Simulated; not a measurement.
# Pb_B (+1) in a 54-atom cell of BP (F-43m), part 2 of 2

Wanted: the geometry of Pb_B at charge +1 in BP (F-43m), and the states that it brings. We take a cell of 54 host atoms with 1 B taken out and 1 Pb put in.

Plane-wave PAW DFT, r2SCAN; relaxation and single points of a defect supercell at fixed charge in a uniform background.

So far: The structure; Relaxation, r2SCAN.

**3. Single point**

Level of this step: plane-wave PAW DFT, r2SCAN; single point of a charged defect supercell on the structure relaxed with r2SCAN; PAW set soft_1.

This run also reports how far each state near the gap is spread.

qp1.point/input.yaml reads:

```yaml
crystal:
  checkpoint: "../qp1.relax.run"
  host: checkpoint
total_charge: 1
basis:
  ecutwfc: 500
  xc_grid: 2
hamiltonian:
  xc: r2scan
  pseudopotentials: { kind: paw, paw: { folder: soft_1 } }
kpoints:
  mp_grid: { grid: [2, 2, 2], shift: [0.5, 0.5, 0.5] }
scf:
  occupations: { method: fixed }
  max_iter: 60
output:
  forces: true
  eigenvalues: true
  charged_corrections:
    epsilon: 9.31
    static_epsilon: 9.42
    defect_position: [0.666667, 0.333333, 0.666667]
  eigenstates: { localisation: true }
  populations: true
  band_densities: [{ bands: [v1, v1] }, { bands: [c1, c1] }]
  write_density: true
  write_potential: true
  volumetric_format: npy
  elf: true
checkpoint:
  read: "../qp1.relax.run"
  write: "../qp1.point.run"
  compress: false
  write_wavefunctions: false
  write_every: 100000
```

Run with:

```bash
dft run input.yaml --threads 4 --pin off --max-ram 7536MiB --backend cpu --events-out ev --progress --plain --runs-dir out
```

Numbers of over 12 decimals in the logs are rounded to 6 here.

What it wrote:

```text
[...]
crystal.checkpoint: the structure is that of <dir>, a `relax` run, at its step 6: its result, under r2scan at a charge of 1 e; 54 atoms read, 0 with a starting moment; crystal.structure_sha256 for this input is
[...]
Crystal: 54 atoms, lattice volume = 630.129 Å³
Basis set: ecut = 500 eV, 16049 PW (Γ), exchange–correlation on 144×144×144 points (8 copies of the dense FFT grid, shifted against one another)
Bands: 167, of which v1, the nominal top of the filled ones, is band 113 counted from 1 (112 counted from 0)
Symmetry: 1 space group operations
[...]
k-points: 4 of 8 (time reversal used)
[...]
Stability of the state it starts from, as read at its close in the unpolarized treatment: not read negative (Ritz values of 1 − χ₀K, real part plus size of imaginary part, from 1.1 to 1.5, by its mixing steps under no symmetry)
[...]
SCF iter   1: F=—  HF=-36520.556744 eV  |F-HF|=—  |Δ(HF+E_count)|=         —  Δρ=6.61e-7  dr2=2.74e-9  dr2_τ=6.95e-11  ethr=3.84e-12  ⟨swp⟩=3.0  Hψ=1581  notcnv=0
[...]
SCF iter   2: F=-36520.556744 eV  HF=-36520.556744 eV  |F-HF|=4.58e-10  |Δ(HF+E_count)|=  7.13e-10  Δρ=4.09e-7  dr2=9.92e-10  dr2_τ=2.20e-11  ethr=1.21e-12  ⟨swp⟩=9.0  Hψ=3423  notcnv=0
SCF 1 converged in 2 iterations: F = -36520.556744 eV  dr2 = 9.92e-10
[...]
SCF converged after 2 iterations
Free energy (F): -36520.556744 eV
[...]
Internal energy: -36520.556744 eV  (E = F + TS)
E sigma→0 (E₀):  -36520.556744 eV
Fermi energy:    9.733506 eV
[...]
--- Forces (eV/Å), atoms counted from 1 ---
  atom   1  B     -0.00150740     0.00113648    -0.00128389
  atom   2  P      0.00007466    -0.00233078     0.00426984
  [... 19 atoms left out ...]
  atom  22  P     -0.00594573    -0.00669567    -0.00707729
  [... 1 atom left out ...]
  atom  24  P      0.00065177     0.00160853    -0.00117073
  atom  25  B     -0.00375271     0.00087815     0.00195370
  [... 2 atoms left out ...]
  atom  28  P     -0.00345971    -0.00184358     0.00149166
  [... 6 atoms left out ...]
  atom  35  B     -0.00337342     0.00132645     0.00110965
  [... 1 atom left out ...]
  atom  37  B      0.00165093     0.00133670    -0.00442255
  [... 2 atoms left out ...]
  atom  40  P      0.00663483    -0.00908857    -0.00542924
  [... 2 atoms left out ...]
  atom  43  B      0.00351132     0.00151426    -0.00218697
  [... 3 atoms left out ...]
  atom  47  Pb    -0.00198745     0.00442142     0.00851239
  [... 5 atoms left out ...]
  atom  53  B      0.00407536    -0.00197020     0.00305117
  [... 1 atom left out ...]
  max |Σ_I F_I| component: 4.71e-3 eV/Å
--- Charged-cell corrections in eV (Makov–Payne, q = +1.000 e, ε = 9.310 of the electrons, 9.420 with the ions) ---
[...]
E_corr1          = +0.260537  (monopole, q²α_M/2εL)
  F Makov-Payne    = n/a  (the rows are of the electrons' constant alone; dft place-levels tells what screens the charge)
[...]
--- Band table (eV) ---
[...]
[... further k-points left out ...]
--- Löwdin populations: 54 sites ---
  site symbol       q [e]
     0      B      3.6289
     1      P      4.2598
  [... 19 atoms left out ...]
    21      P      4.4256
  [... 1 atom left out ...]
    23      P      4.4333
    24      B      3.6456
  [... 2 atoms left out ...]
    27      P      4.4333
  [... 6 atoms left out ...]
    34      B      3.6456
  [... 1 atom left out ...]
    36      B      3.6456
  [... 2 atoms left out ...]
    39      P      4.4331
  [... 2 atoms left out ...]
    42      B      3.6452
  [... 3 atoms left out ...]
    46     Pb     13.4567
  [... 5 atoms left out ...]
    52      B      3.6452
  [... 1 atom left out ...]
  spilling = 0.008358 (of n_electrons = 226.000000)
--- Band densities, each state counted as filled ---
  window                                       electrons  max residual (eV)  cut levels
  bands: [v1, v1]                               2.000000             2.0e-9           1
  bands: [c1, c1]                               2.000000             2.8e-5           0
```

It took 13 s on 4 threads of Intel Xeon Platinum 8559C (Emerald Rapids), shared host; peak memory 2.7 GiB.

States next to the filling edge at the first k-point, on the run's own zero (eigenstates.tsv). The participation number counts the atoms that a state is spread over, of 54; bands count from 0.

| spin | band | energy (eV) | occupation | participation | largest share on | share |
| --- | --- | --- | --- | --- | --- | --- |
| both | 107 | 8.356 | 2.00 | 44.2 | P30 | 0.04 |
| both | 108 | 8.829 | 2.00 | 36.6 | P24 | 0.07 |
| both | 109 | 8.829 | 2.00 | 36.6 | P40 | 0.07 |
| both | 110 | 8.930 | 2.00 | 35.2 | P22 | 0.08 |
| both | 111 | 9.733 | 2.00 | 34.8 | P24 | 0.07 |
| both | 112 | 9.733 | 2.00 | 34.8 | P40 | 0.07 |
| both | 113 | 11.224 | 0.00 | 41.0 | Pb47 | 0.05 |
| both | 114 | 11.548 | 0.00 | 51.2 | P16 | 0.03 |
| both | 115 | 11.548 | 0.00 | 51.2 | P32 | 0.03 |
| both | 116 | 11.840 | 0.00 | 50.6 | B39 | 0.03 |
| both | 117 | 11.840 | 0.00 | 50.6 | B23 | 0.03 |

Under r2SCAN at the first k-point of a 2×2×2 shifted mesh, the highest filled state is spread over 35 of 54 atoms, and the lowest empty one, 1.49 eV above it, is spread over 41 of 54 atoms.

Löwdin populations of the atoms near the centre, and their excess over far atoms of the same element, which can also hold differences between inequivalent host sites (the log counts sites from 0):

| atom | distance from the centre (Å) | electrons | excess |
| --- | --- | --- | --- |
| Pb47 | 0.01 | 13.457 | - |
| P24 | 2.33 | 4.433 | 0.159 |
| P28 | 2.33 | 4.433 | 0.159 |
| P40 | 2.34 | 4.433 | 0.159 |
| P22 | 2.35 | 4.426 | 0.151 |
| B43 | 3.26 | 3.645 | 0.021 |
| B25 | 3.26 | 3.646 | 0.021 |
| B53 | 3.26 | 3.645 | 0.021 |

Smooth density of the highest filled band in the ac plane at fractional y = 0.333, through the centre, with atoms of B and Pb within 0.45 Å of it.

Ten steps, logarithmic in the rise over the least value, from '_' (0.01 × 1e-2 Å⁻³) to '@' (3.37 × 1e-2 Å⁻³), each cell a mean:
```
++******++--::::++%%@@%%####++::::==######**++==....--
==++******++----==**%%####****++==--++**####**++--....
..--==++++++====----==++++**##%%##**----++++**++==--::
::__..::--==++++==::....--**%%@@@@%%++::..::--++****==
==..____..==++**++--....--**##%%@@%%**==..__..==**##**
==::..__..==******==::..--++##%%##**++==::..__--**####
++====--::--**##**==--::::==**####%%##----==--::++####
**####**++--++****++**++----++****@@@@##==****==--++##
++%%%%%%##++--++++**####**==--==--**%%@@**##%%##++--==
--**%%%%%%**----====**####**==::----**##**%%@@@@##==::
--::++**####++====--==++****==----==**####%%@@@@##++--
++--..--++******++==::--==++++++==--==++**########****
**++::..::==**##**++::__::--++****++----======++++####
##++::____--++####++::____::==**####++::::::..--++##%%
##==::::....==**##++--::::..::++####**--::..__::++%%@@
****##**++--..==++++++++++==----++****====--::::==##%%
##@@@@@@%%**--..--++####****++====++**##**++==----==++
**@@@@@@@@##==::..--++**####**==--==**####**++==----::
--**##%%%%##**++==..::==++****++==--==++++++++++====::
..::==++**##%%%%##==....--==**####**--::::----==++++==
--..__::==**%%@@%%**::____::++##%%%%**--..__..--++**++
==..____::**%%@@@@##--..::..--**%%%%##==..____::++****
==::..__..==##@@@@##--==++==::--##%%##++::..__..==****
======--::..==**##****####**==::--++**++====--..::==++
```
Columns run along a (9.6 Å), rows up along c (9.6 Å). Atoms in or near the plane, at fractional coordinates: B at (0.00, 0.00), B at (0.01, 0.33), B at (0.01, 0.67), B at (0.33, 0.00), B at (0.33, 0.33), B at (0.33, 0.67), B at (0.67, 0.00), B at (0.67, 0.33), Pb at (0.67, 0.67).

Smooth density of the lowest empty band in the ac plane at fractional y = 0.333, through the centre, with atoms of B and Pb within 0.45 Å of it.

Values in units of 1e-2 Å⁻³, 13 rows by 16 columns, each cell a mean:
```
 0.2  0.2  0.2  0.3  0.2  0.2  0.6  0.6  0.5  0.4  0.3  0.2  0.2  0.3  0.2  0.1
 0.1  0.1  0.2  0.7  0.4  0.1  0.3  0.5  0.6  0.4  0.2  0.1  0.3  0.7  0.7  0.2
 0.2  0.1  0.1  0.3  0.3  0.1  0.1  0.1  0.2  0.5  0.6  0.4  0.3  0.4  0.4  0.2
 0.8  0.5  0.1  0.2  0.4  0.4  0.4  0.1  0.5  1.3 -0.1  1.0  0.7  0.2  0.2  0.3
 0.6  1.1  0.3  0.2  0.6  0.6  0.7  0.5  0.2  0.7 -1.3 -0.7  1.0  0.1  0.2  0.3
 0.2  0.3  0.4  0.5  0.4  0.3  0.3  0.3  0.5  0.3  0.6  1.2  0.9  0.2  0.6  0.4
 0.1  0.2  0.2  0.4  0.4  0.1  0.2  0.3  0.3  0.5  0.3  0.2  0.2  0.2  0.7  0.5
 0.3  0.2  0.1  0.2  0.4  0.5  0.3  0.2  0.2  0.4  0.7  0.4  0.1  0.2  0.5  0.7
 0.5  0.5  0.1  0.1  0.3  0.4  0.6  0.2  0.1  0.4  0.6  0.4  0.2  0.1  0.1  0.3
 0.3  0.5  0.4  0.5  0.4  0.3  0.3  0.4  0.5  0.4  0.6  0.4  0.3  0.4  0.4  0.2
 0.1  0.1  0.2  0.5  0.4  0.1  0.1  0.2  0.4  0.4  0.2  0.1  0.1  0.3  0.5  0.2
 0.2  0.1  0.1  0.2  0.6  0.4  0.2  0.2  0.2  0.5  0.8  0.4  0.1  0.1  0.1  0.2
 0.5  0.3  0.1  0.1  0.4  0.6  0.4  0.2  0.1  0.3  0.8  0.9  0.3  0.1  0.1  0.2
```
Columns run along a (9.6 Å), rows up along c (9.6 Å). Atoms in or near the plane, at fractional coordinates: B at (0.00, 0.00), B at (0.01, 0.33), B at (0.01, 0.67), B at (0.33, 0.00), B at (0.33, 0.33), B at (0.33, 0.67), B at (0.67, 0.00), B at (0.67, 0.33), Pb at (0.67, 0.67).

Valence density in the ac plane at fractional y = 0.333, through the centre, with atoms of B and Pb within 0.45 Å of it. It is the smooth field of the valence electrons, not physical close to the nuclei.

Ten steps, logarithmic in the rise over the least value, from '0' (0.1 e/Å³) to '9' (7.1 e/Å³), each cell a mean:
```
445444445445444445445444445
444444444444444444444444444
333344444332334443323344444
311234444211123443211234444
310013444310013444310013444
420002444320013566531002344
432112344432113689864111345
444333444443223589986322344
445444455454433469997533345
444444454444444446887544444
433344444333444444555444444
322234444322334443222223444
321013444310123443210012344
431002344320013444310001344
442112344432112345432112345
444323344444323344444323344
445444445444444455444444445
444544444444444455444444444
333444444333344444333344444
321234444311234444321234444
310013454310013454310013444
320002455421012355420002344
432112345432222345432112345
444323444444333444444323344
```
Columns run along a (9.6 Å), rows up along c (9.6 Å). Atoms in or near the plane, at fractional coordinates: B at (0.00, 0.00), B at (0.01, 0.33), B at (0.01, 0.67), B at (0.33, 0.00), B at (0.33, 0.33), B at (0.33, 0.67), B at (0.67, 0.00), B at (0.67, 0.33), Pb at (0.67, 0.67).

From the caveats of place-levels on the r2SCAN run of this state at a 2×2×2 shifted mesh, each cut to its opening words:

- charge +1: it parts from the run at its places by a charge that spreads by about 2.4 Å along one vector (1.4 Å or more is wide), by its potential at epsilon 9.31, taken [...]

**4. Results**

```json
{"charge": "+1", "total moment": "none, the run has no spin polarisation", "energy gained in the first finished relaxation of this state as set up": "12.45 eV, from the randomly displaced start", "largest displacement from the ideal sites": "0.38 Å", "neighbours of Pb47": "P 2.34, P 2.34, P 2.34, P 2.34, B 3.26, B 3.26, B 3.26, B 3.26, B 3.26, B 3.26, B 3.26, B 3.26, B 3.26, B 3.27 Å", "move of Pb47 off its site": "0.01 Å", "highest filled state at the first k-point": "spread over 35 of 54 atoms", "lowest empty state at the first k-point": "1.49 eV above it, spread over 41 of 54 atoms"}
```

At charge +1 the cell relaxes by 12.45 eV from its start (a figure that depends in part on that start) in its first finished relaxation; after the last one (r2SCAN) atoms stand up to 0.38 Å from the ideal sites; at the first k-point the highest filled state is spread over 35 of 54 atoms and the lowest empty one lies 1.49 eV above it. place-levels (r2SCAN) holds charge +1 at 0 μB (lowest) and 2 μB (1.57 eV over the lowest), and puts (+1/0) at 1.22 eV above the valence top, with a gap of 1.41 eV. The energy fell by 12.445 eV from the randomly displaced start; against the sites as typed, P22 ends farthest off, by 0.38 Å, once the mean shift is taken out. Against a neutral run at the same places, place-levels reads the difference in charge as wide (2.40 Å where it is widest against the cell, wide from 1.36 Å); the carrier so read can be that of either run. Keep in mind: r2SCAN makes the gap too small and tends to spread out bound carriers; spin–orbit coupling, which can matter with heavy atoms, is left out.

[Logs are printed without paths, hosts, clocks, repeated set-up lines and the standing remarks that a program may print on its own settings, such as how far it seeks lower states.]

[Hosts, paths, dates, database ids (printed as entryN), source tags and the programs' standing remarks are cut or masked in the printed files.]

[A defect's name tells the site on which it was built; relaxed atoms can leave that site.]

[For some hosts the program warned that the k-mesh of the response run may be too coarse for force constants and the static dielectric constant; such warnings are not shown here.]
